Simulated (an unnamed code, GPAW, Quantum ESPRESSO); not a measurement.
**Angle-resolved view of the (110) face of bcc Rb (4-atom slab)**

Aim: the bands that angle-resolved photoemission would see on the (110) face of bcc Rb (4-atom slab), and the vacuum level.

Main program and level: unnamed code, Quantum ESPRESSO 7.5 and GPAW 26.7.0; DFT, PBE, plane-wave PAW, default files, scalar-relativistic, in the first sound run; inputs show where later runs differ.

The database entry behind the starting cell lists a temperature near 78 K, so it need not match the best structure at ambient conditions.

### 1. Set-up

Symmetry: Im-3m, No. 229, cubic system. Conventional cell: a = 5.605 Å, b = 5.605 Å, c = 5.605 Å, α = 90.00°, β = 90.00°, γ = 90.00°. Rb has 8 Rb at 4.85 Å nearest.

### 2. The crystal that the slab is cut from

The crystal itself, as given and without relaxation, is the reference for what the surface changes.

input.yaml

```yaml
crystal:
  lattice:
    - [-2.8025, 2.8025, 2.8025]
    - [2.8025, -2.8025, 2.8025]
    - [2.8025, 2.8025, -2.8025]
  atoms:
    - { symbol: Rb, position: [0.0, 0.0, 0.0] }
kpoints:
  mp_grid: { grid: [10, 10, 10] }
scf:
  occupations: { method: fermi_dirac, width: 0.05 }
  n_extra_bands: 12
hamiltonian:
  xc: pbe
  pseudopotentials: { kind: paw }
output:
  forces: true
  stress: true
  efg: { contact_densities: true }
  dos:
    projected: true
    de: 0.05
    e_range: [-30, 12]
    nscf_kmesh: { grid: [14, 14, 14] }
```

Command:

```
$ dft run input.yaml --threads 4 --pin off --max-ram 12288MiB --backend cpu --events-out ev --progress --plain --runs-dir out
```

Numbers of over 12 decimals in the logs are rounded to 6 here.

What it wrote:

```text
scf.n_extra_bands = 12 over 5 filled bands (N_el = 9.0): the run solves 17 bands
Rb: output.efg is read without spin–orbit coupling, which moves field gradients at and beside such atoms by some per cent and up to a factor of two; PAW files take it under magnetization.noncollinear and magnetization.spin_orbit
Engine: dft, x86_64-unknown-linux-gnu
Pseudopotentials: kind: paw
Pseudopotential: Rb, paw, valence charge 9, recommended cutoff 420 eV (normal), Rb.paw
Functional definition: PBE
  parameter kappa = 0.804
  parameter beta = 0.066725
  exchange = pbe_x(kappa = kappa, mu = beta*pi^2/3)
  correlation = pbe_c(beta = beta)
Crystal: 1 atoms, lattice volume = 88.043 Å³
Basis set: ecut = 420 eV, 1721 PW (Γ), exchange–correlation on 72×72×72 points (8 copies of the dense FFT grid, shifted against one another)
Bands: 17, of which v1, the nominal top of the filled ones, is band 5 counted from 1 (4 counted from 0)
Symmetry: 48 space group operations
Space group: Im-3m (ITA 229), of the structure as read, at distance tolerance 4.4e-5 Å
k-points: 47 of 1000
Non-local potential: Rb, projectors of the file, l = 0: 3, l = 1: 2, l = 2: 2
PAW form: soft (Blöchl's): semilocal exchange-correlation on the pseudo side does not see the compensation charge
PAW one-centre angular grid: Rb, 110 points (default); XC on 64 Gauss nodes
Initial density: superposition of atomic densities (neutral atoms: chi_scale 0, normalization atom), corrected by the library's trained network
Initial wavefunctions: pseudopotential atomic-orbital guess
Functional: x = pbe(κ = 0.804, μ = 0.219515), c = pbe(β = 0.066725)
SCF iter   1: F=—  HF=-3267.349791 eV  |F-HF|=—  |Δ(HF+E_count)|=         —  Δρ=1.10e-4  dr2=4.18e-6  ethr=1.77e-3  ⟨swp⟩=8.0  Hψ=5316  notcnv=0  defer=40
preconditioner: auto → Kerker (q_TF=auto, 1.866 Å⁻¹)  [metal: Δε(μ)=0.083 eV  Ē_g=7.029 eV  σ=0.050 eV  W_gap=0.34  n_scr=12 (ndim 8)  ℏωp=4.0 eV  f_vac=0.000  D(μ)=1.19/eV (n_scr^D=0)]
SCF iter   2: F=—  HF=-3267.349988 eV  |F-HF|=—  |Δ(HF+E_count)|=   1.97e-4  Δρ=7.64e-5  dr2=2.84e-6  ethr=4.64e-8  ⟨swp⟩=3.9  Hψ=1709  notcnv=0  defer=143
SCF iter   3: F=—  HF=-3267.349992 eV  |F-HF|=—  |Δ(HF+E_count)|=   4.09e-6  Δρ=1.67e-5  dr2=1.84e-7  ethr=3.15e-8  ⟨swp⟩=2.0  Hψ=802  notcnv=0  defer=143
iter 4 did not close the SCF: its close was put off for the readings that it lacked (scf_convergence_deferred on its scf_iter line)
SCF iter   4: F=-3267.349993 eV  HF=-3267.349993 eV  |F-HF|=3.62e-8  |Δ(HF+E_count)|=   9.03e-7  Δρ=6.24e-6  dr2=3.36e-8  ethr=2.05e-9  ⟨swp⟩=2.4  Hψ=791  notcnv=0  defer=143
iter 5 did not close the SCF: its close was put off for the readings that it lacked (scf_convergence_deferred on its scf_iter line)
SCF iter   5: F=-3267.349993 eV  HF=-3267.349993 eV  |F-HF|=1.25e-9  |Δ(HF+E_count)|=   4.07e-8  Δρ=1.25e-6  dr2=3.08e-9  ethr=3.73e-10  ⟨swp⟩=2.5  Hψ=750  notcnv=0  defer=143
SCF iter   6: F=-3267.349993 eV  HF=-3267.349993 eV  |F-HF|=3.82e-11  |Δ(HF+E_count)|=   1.78e-9  Δρ=3.01e-7  dr2=1.81e-10  ethr=3.42e-11  ⟨swp⟩=7.9  Hψ=3969  notcnv=0
SCF 1 converged in 6 iterations: F = -3267.349993 eV  dr2 = 1.81e-10
  greatest PAW one-centre occupation: 0.975 electrons in one spin orbital (limit 2), on the Rb atom at site 0 (counted from 0), in its partial waves of l = 0
NSCF: frozen V_eff on 104 k-points
SCF converged after 6 iterations
Free energy (F): -3267.349993 eV
Harris-Foulkes:  -3267.349993 eV  (|F-HF|=3.82e-11)
Internal energy: -3267.340624 eV  (E = F + TS)
E sigma→0 (E₀):  -3267.345308 eV
Entropy (-TS):   -0.009369 eV (-9.369 meV/atom)
Fermi energy:    2.085539 eV
--- Per-component energies (eV) ---
  E_band       = -117.563338
  E_kinetic    = 190.828812
  E_local      = -701.798224  (includes V_loc(G=0)·N_el)
  E_nonlocal   = 173.611046
  E_hartree    = 195.996140
  E_xc         = -129.301126
  E_vxc        = -135.219125  (∫ρ·V_xc dr)
  E_paw        = -2618.024515  (= ΣΔE_a)
  E_vpaw       = -36.978405  (= ΣTr[D̂ρ^β])
  E_aug_tail   = -0.000001  (compensation charges beyond the density's cutoff)
  E_ewald      = -378.652756
  E_smearing   = -0.009369  (= −TS)
  E_closure    = -0.000000  (closes the sum)
  Σ components = -3267.349993   (vs F -3267.349993, Δ=0.00e0)
--- Forces (eV/Å), atoms counted from 1 ---
  atom   1  Rb     0.00000000    -0.00000000     0.00000000
  max |Σ_I F_I| component: 2.63e-31 eV/Å
--- Stress (GPa, compression-positive) ---
        0.107693       0.000000       0.000000
        0.000000       0.107693       0.000000
        0.000000       0.000000       0.107693
  P = ⅓ Tr σ = 0.1077 GPa (1.077 kbar)
--- PAW observables at the nuclei: V_zz in 10²¹ V/m², potentials from the cell's mean, atoms counted from 1 ---
  atom   1  Rb V_zz =    -0.000000   η = 0.0000   by run symmetry: forbidden
            electrostatic potential = -5298.763403 V   contact ρ = 361982.313613 e/Å³
--- Band table (eV; the first three rows and the last of 47) ---
  k-point 0: bands = [... 1 lower, -10.8406, -10.8406, -10.8406, 0.0670, 5.7917, 5.7917, 5.7917, 6.7471, ... 8 higher]
  k-point 1: bands = [... 1 lower, -10.8511, -10.8441, -10.8406, 0.1886, 5.5969, 5.6254, 5.9046, 6.5236, ... 8 higher]
  k-point 2: bands = [... 1 lower, -10.8784, -10.8530, -10.8406, 0.5417, 4.9468, 5.2829, 6.2378, 6.5073, ... 8 higher]
  k-point 46: bands = [... 1 lower, -10.9172, -10.9172, -10.9172, 3.3178, 3.3178, 5.4174, 5.4174, 5.4174, ... 8 higher]
```

It took 1.8 s on 4 threads of Intel Xeon Platinum 8488C (Sapphire Rapids), shared host; peak memory 0.44 GiB.

This step gave:

| Quantity | Value |
| --- | --- |
| free energy | -3267.3500 eV |
| energy at zero smearing | -3267.3453 eV |
| smearing term TS | 0.009369 eV |
| Fermi energy | 2.086 eV |
| symmetry operations | 48 |
| pressure | 0.1077 GPa |
| zero of energy | Fermi level |
| share of occupied states in no projected shell | 0.0028 of the occupied states in the window |
| DOS at the Fermi level | 0.9033 states/eV/cell |

Maxima picked by a test of local sharpness, so broad peaks and shoulders can be missing; peaks within 0.45 eV of a curve's cut are left out. Valence peaks, by row:

| photon energy (eV) | binding energy (eV) | height (% of the maximum within 13 eV) | main shell | its share (%) |
| --- | --- | --- | --- | --- |
| 21.2 | 0.4 | 100 | Rb 5s | 88.71 |
| 60 | 28.9 | 58.23 | Rb 4s | 99.94 |
| 60 | 12.95 | 100 | Rb 4p | 99.94 |
| 1487 | 28.9 | 45.06 | Rb 4s | 99.96 |
| 1487 | 12.95 | 100 | Rb 4p | 99.97 |
| 5415 | 28.9 | 98.67 | Rb 4s | 99.97 |
| 5415 | 12.95 | 100 | Rb 4p | 99.94 |
| 9252 | 28.9 | 157.2 | Rb 4s | 99.97 |
| 9252 | 12.95 | 100 | Rb 4p | 99.91 |

The spectra weight each projected shell by its atomic cross section (Dirac–Hartree–Slater) and angular factor, for linear light with the analyser at 30° from the polarisation. Broadening, on top of any smearing of the DOS itself: a Gaussian of 0.45 eV and a Lorentzian of 0.2 eV plus 0 times the binding energy (full widths), Fermi edge at 77 K. Curves are cut 10 eV under the photon energy, above any shell that the free atom's threshold puts out of reach, or at the lower edge of the window: 11.2 eV at 21.2 eV, 30 eV at 60 eV, 30 eV at 1486.7 eV, 30 eV at 5414.7 eV and 30 eV at 9251.7 eV. Dipole terms alone, which is rough above 3 keV; no background, satellites or final-state effects.

How the area divides among the shells (%):

| shell | 21.2 eV | 60 eV | 1486.7 eV | 5414.7 eV | 9251.7 eV |
| --- | --- | --- | --- | --- | --- |
| Rb 4s | 0.0 | 35.3 | 30.1 | 48.2 | 59.3 |
| Rb 5s | 91.0 | 1.8 | 0.8 | 1.3 | 1.6 |
| Rb 4p | 0.0 | 62.9 | 69.1 | 50.6 | 39.1 |
| Rb 5p* | 9.0 | 0.0 | 0.0 | 0.0 | 0.0 |

At the Fermi level the DOS is 0.90 states/eV a cell, and on the broadened curves Rb 5s holds 91 % of the total there.

### 3. Relaxing the atoms

System of this step: Rb. The cell holds 4 atoms: 4 Rb. Its edges and angles: a = 4.854 Å, b = 7.927 Å, c = 27.890 Å, α = 90.0°, β = 90.0°, γ = 144.7°. It derives from Rb. How the cell was made: stoichiometric; both faces alike. Regions: L1, 1 atom (1 Rb); L2, 1 atom (1 Rb); L3, 1 atom (1 Rb); rest, 1 atom (1 Rb). Vacuum lies along c.

The cut or typed positions aren't at rest, and spectra shift with geometry, so the relaxation comes first. 2 atoms are held to stand for the bulk.

input.yaml

```yaml
crystal:
  lattice:
    - [4.8540723882, 0.0, 0.0]
    - [-6.4720965176, 4.5764633361, 0.0]
    - [0.0, 0.0, 27.8900005257]
  atoms:
    - { symbol: Rb, position: [0.0, 0.0, 0.713158844] }
    - { symbol: Rb, position: [0.0, 0.5, 0.571052948] }
    - { symbol: Rb, position: [0.0, 0.0, 0.428947052] }
    - { symbol: Rb, position: [0.0, 0.5, 0.286841156] }
kpoints:
  mp_grid: { grid: [10, 10, 1] }
scf:
  occupations: { method: fermi_dirac, width: 0.05 }
  n_extra_bands: 8
hamiltonian:
  xc: pbe
  pseudopotentials: { kind: paw }
output:
  forces: true
  write_potential: true
  volumetric_format: []
relax:
  f_tol: 0.03
  max_steps: 45
  constraints: [{ sites: [1, 2] }]
```

What it wrote:

```text
[...]
Crystal: 4 atoms, lattice volume = 619.562 Å³
Basis set: ecut = 420 eV, 12101 PW (Γ), exchange–correlation on 72×108×384 points (8 copies of the dense FFT grid, shifted against one another)
Bands: 26, of which v1, the nominal top of the filled ones, is band 18 counted from 1 (17 counted from 0)
Symmetry: 8 space group operations
[...]
k-points: 31 of 100
[...]
SCF iter   1: F=—  HF=-13069.182742 eV  |F-HF|=—  |Δ(HF+E_count)|=         —  Δρ=5.08e-4  dr2=5.58e-2  ethr=1.77e-3  ⟨swp⟩=11.4  Hψ=4893  notcnv=0  defer=4
[...]
SCF iter   6: F=-13069.181524 eV  HF=-13069.181524 eV  |F-HF|=1.34e-7  |Δ(HF+E_count)|=   3.67e-7  Δρ=3.49e-6  dr2=2.98e-7  ethr=6.60e-9  ⟨swp⟩=8.9  Hψ=6092  notcnv=0
SCF 1 converged in 6 iterations: F = -13069.181524 eV  dr2 = 2.98e-7
[...]
relax step   1: F+E_penalty+E_count = -13069.18152423 eV  Δ(F+E_penalty+E_count) = +0.000e0 eV  max|allowed force component| = 9.492e-3 eV/Å  Δτ_max = 0.0000 Å  (6 SCF iters, dr2 threshold 2.25e-5 eV, accepted)
[...]
iter 1 solved again at ethr=8.26e-10 eV; its pass at ethr=3.10e-3 eV (dr2=2.97e-7 eV) is discarded
[...]
SCF iter   2: F=-13069.181524 eV  HF=-13069.181524 eV  |F-HF|=4.86e-8  |Δ(HF+E_count)|=   1.64e-6  Δρ=2.41e-6  dr2=8.62e-8  ethr=2.78e-10  ⟨swp⟩=7.4  Hψ=5154  notcnv=0
SCF 2 converged in 2 iterations: F = -13069.181524 eV  dr2 = 8.62e-8
relax step   2: F+E_penalty+E_count = -13069.18152433 eV  Δ(F+E_penalty+E_count) = -1.070e-7 eV  max|allowed force component| = 9.512e-3 eV/Å  Δτ_max = 0.0000 Å  (2 SCF iters, accepted)
NSCF: frozen V_eff on 31 k-points
the band table was solved once a step of the walk had ended and its energy, with any forces and stress, was formed, with the checks that follow a solve (5207 applications of the Hamiltonian). They found nothing against the state; the energy, forces and stress were not computed again (output.eigenvalues in the input reference)
WARN: The output density's exchange-correlation potential varies sharply where the density is thin. Do not read a vacuum level from v_tot or v_xc, or from such a field of the output density. On a cell that repeats whose density bears no net charge and no dipole along the vacuum's axis use v_es (v_loc + v_h of the components); under efield.dipole_correction with no amplitude use v_es + v_field, which holds any externa [...]
SCF converged after 2 iterations
Free energy (F): -13069.181524 eV
[...]
Internal energy: -13069.149270 eV  (E = F + TS)
E sigma→0 (E₀):  -13069.165397 eV
Entropy (-TS):   -0.032254 eV (-8.064 meV/atom)
Fermi energy:    0.268651 eV
[...]
--- Forces (eV/Å), atoms counted from 1 ---
  atom   1  Rb    -0.00000000    -0.00000000     0.00951198
  atom   2  Rb    -0.00000000    -0.00000000     0.00600279
  atom   3  Rb     0.00000000     0.00000000    -0.00600279
  atom   4  Rb     0.00000000     0.00000000    -0.00951198
  max |Σ_I F_I| component: 1.62e-27 eV/Å
--- Band table (eV; the first three rows and the last of 31) ---
  k-point 0: bands = [... 14 lower, -12.6512, -12.6512, -1.6303, -1.2845, -0.7174, -0.0249, 0.9731, 1.3674, ... 4 higher]
  k-point 1: bands = [... 14 lower, -12.6550, -12.6541, -1.5399, -1.1963, -0.6315, 0.0608, 1.0152, 1.4285, ... 4 higher]
  k-point 2: bands = [... 14 lower, -12.6601, -12.6564, -1.2753, -0.9394, -0.3826, 0.3066, 1.1388, 1.6001, ... 4 higher]
  k-point 30: bands = [... 14 lower, -12.6970, -12.6651, 0.6243, 0.9691, 1.0981, 1.1908, 1.3732, 1.3820, ... 4 higher]
--- Relaxed structure (2 steps of the walk, 2 accepted, 0 SCFs on fresh bases) ---
  F+E_penalty+E_count = -13069.18152433 eV   max|allowed force component| = 9.512e-3 eV/Å
  atoms:
    - { symbol: Rb, position: [0.0, 0.0, 0.713158844] }
    - { symbol: Rb, position: [0.0, 0.5, 0.571052948] }
    - { symbol: Rb, position: [0.0, 0.0, 0.428947052] }
    - { symbol: Rb, position: [0.0, 0.5, 0.286841156] }
```

Elapsed: 8.5 s, on 4 threads; peak memory 1.2 GiB.

Hardly anything moved in the relaxation; the energy changed by under 0.2 meV an atom.

Numbers from this step:

```
free energy               : -13069.1815 eV
energy at zero smearing   : -13069.1654 eV
smearing term TS          : 0.03225 eV
Fermi energy              : 0.2687 eV
symmetry operations       : 8
work function, upper face : 2.258 eV
work function, lower face : 2.258 eV
```

### 4. Bands by layer

This is the main run. States are solved along the surface zone's path and weighed by where they lie along the normal, since photoemission sees the top layers.

input.yaml, the sections that differ from step 3:

```yaml
kpoints:
  mp_grid: { grid: [14, 14, 1] }
scf:
  occupations: { method: fermi_dirac, width: 0.05 }
  n_extra_bands: 18
output:
  forces: true
  write_potential: true
  volumetric_format: []
  efg: { contact_densities: true }
  dos:
    projected: true
    de: 0.05
    e_range: [-30, 12]
    method: { smearing: { sigma: 0.15, scheme: gaussian } }
  eigenstates:
    kpoints:
      - [0.5, 0.0, 0.0]
      - [0.45833333, 0.0, 0.0]
      - [0.41666667, 0.0, 0.0]
      - [0.375, 0.0, 0.0]
      - [0.33333333, 0.0, 0.0]
      - [0.29166667, 0.0, 0.0]
      # [... 32 more points ...]
      - [0.05, 0.05, 0.0]
      - [0.025, 0.025, 0.0]
    e_range: [-8.0, 4.0]
    unfold:
      supercell_matrix: [[1, 0, 0], [0, 1, 0], [0, 0, 1]]
      layers:
        axis: 3
        edges: [0.143421, 0.357894, 0.428947, 0.571053, 0.642106, 0.856579]
# crystal, hamiltonian: as in step 3
# relax: removed
```

What it wrote:

```text
[...]
Crystal: 4 atoms, lattice volume = 619.562 Å³
Basis set: ecut = 420 eV, 12101 PW (Γ), exchange–correlation on 72×108×384 points (8 copies of the dense FFT grid, shifted against one another)
Bands: 36, of which v1, the nominal top of the filled ones, is band 18 counted from 1 (17 counted from 0)
Symmetry: 8 space group operations
[...]
k-points: 57 of 196
[...]
SCF iter   1: F=—  HF=-13069.183720 eV  |F-HF|=—  |Δ(HF+E_count)|=         —  Δρ=5.02e-4  dr2=5.55e-2  ethr=1.77e-3  ⟨swp⟩=9.6  Hψ=12519  notcnv=0  defer=171
[...]
SCF iter   7: F=-13069.182882 eV  HF=-13069.182882 eV  |F-HF|=1.34e-8  |Δ(HF+E_count)|=   1.27e-8  Δρ=1.34e-6  dr2=2.22e-8  ethr=2.78e-10  ⟨swp⟩=19.8  Hψ=17924  notcnv=0
SCF 1 converged in 7 iterations: F = -13069.182882 eV  dr2 = 2.22e-8
[...]
SCF converged after 7 iterations
Free energy (F): -13069.182882 eV
[...]
Internal energy: -13069.151531 eV  (E = F + TS)
E sigma→0 (E₀):  -13069.167207 eV
Entropy (-TS):   -0.031351 eV (-7.838 meV/atom)
Fermi energy:    0.261142 eV
[...]
--- Forces (eV/Å), atoms counted from 1 ---
  atom   1  Rb    -0.00000000    -0.00000000     0.00855377
  atom   2  Rb    -0.00000000    -0.00000000     0.00595380
  atom   3  Rb     0.00000000     0.00000000    -0.00595380
  atom   4  Rb     0.00000000     0.00000000    -0.00855377
  max |Σ_I F_I| component: 1.73e-18 eV/Å
[...]
atom   1  Rb V_zz =    +1.266598   η = 0.2224   by run symmetry: allowed
            electrostatic potential = -5296.490824 V   contact ρ = 361983.045498 e/Å³
  atom   2  Rb V_zz =    -0.234728   η = 0.1624   by run symmetry: allowed
            electrostatic potential = -5296.686295 V   contact ρ = 361982.109977 e/Å³
  atom   3  Rb V_zz =    -0.234728   η = 0.1624   by run symmetry: allowed
            electrostatic potential = -5296.686295 V   contact ρ = 361982.109977 e/Å³
  atom   4  Rb V_zz =    +1.266598   η = 0.2224   by run symmetry: allowed
            electrostatic potential = -5296.490824 V   contact ρ = 361983.045498 e/Å³
--- Band table (eV; the first three rows and the last of 57) ---
  k-point 0: bands = [... 14 lower, -12.6501, -12.6501, -1.6285, -1.2826, -0.7158, -0.0235, 0.9740, 1.3681, ... 14 higher]
  k-point 1: bands = [... 14 lower, -12.6522, -12.6520, -1.5822, -1.2375, -0.6717, 0.0205, 0.9955, 1.3995, ... 14 higher]
  k-point 2: bands = [... 14 lower, -12.6566, -12.6543, -1.4452, -1.1041, -0.5420, 0.1493, 1.0594, 1.4913, ... 14 higher]
  k-point 56: bands = [... 14 lower, -12.6960, -12.6637, 0.6263, 0.9711, 1.0999, 1.1927, 1.3749, 1.3839, ... 14 higher]
```

Wall time 20 s (4 threads); peak memory 1.6 GiB; 79 s of CPU time.

Numbers from this step:

```
free energy                                    : -13069.1829 eV
energy at zero smearing                        : -13069.1672 eV
smearing term TS                               : 0.03135 eV
Fermi energy                                   : 0.2611 eV
share of occupied states in no projected shell : 0.0032 of the occupied states in the window
DOS at the Fermi level                         : 3.812 states/eV/cell
work function, upper face                      : 2.263 eV
work function, lower face                      : 2.263 eV
```

(Continued in part 2 of 7.)

[Logs are printed without paths, hosts, clocks, repeated set-up lines and the standing remarks that a program may print on its own settings, such as how far it seeks lower states.]

[Hosts, paths, dates, database ids (printed as entryN), source tags and the programs' standing remarks are cut or masked in the printed files.]

[Maps of the electrostatic potential energy from the unnamed code leave out the sawtooth potential of an applied field or a dipole correction, so their vacuum need not be flat; work functions include it.]
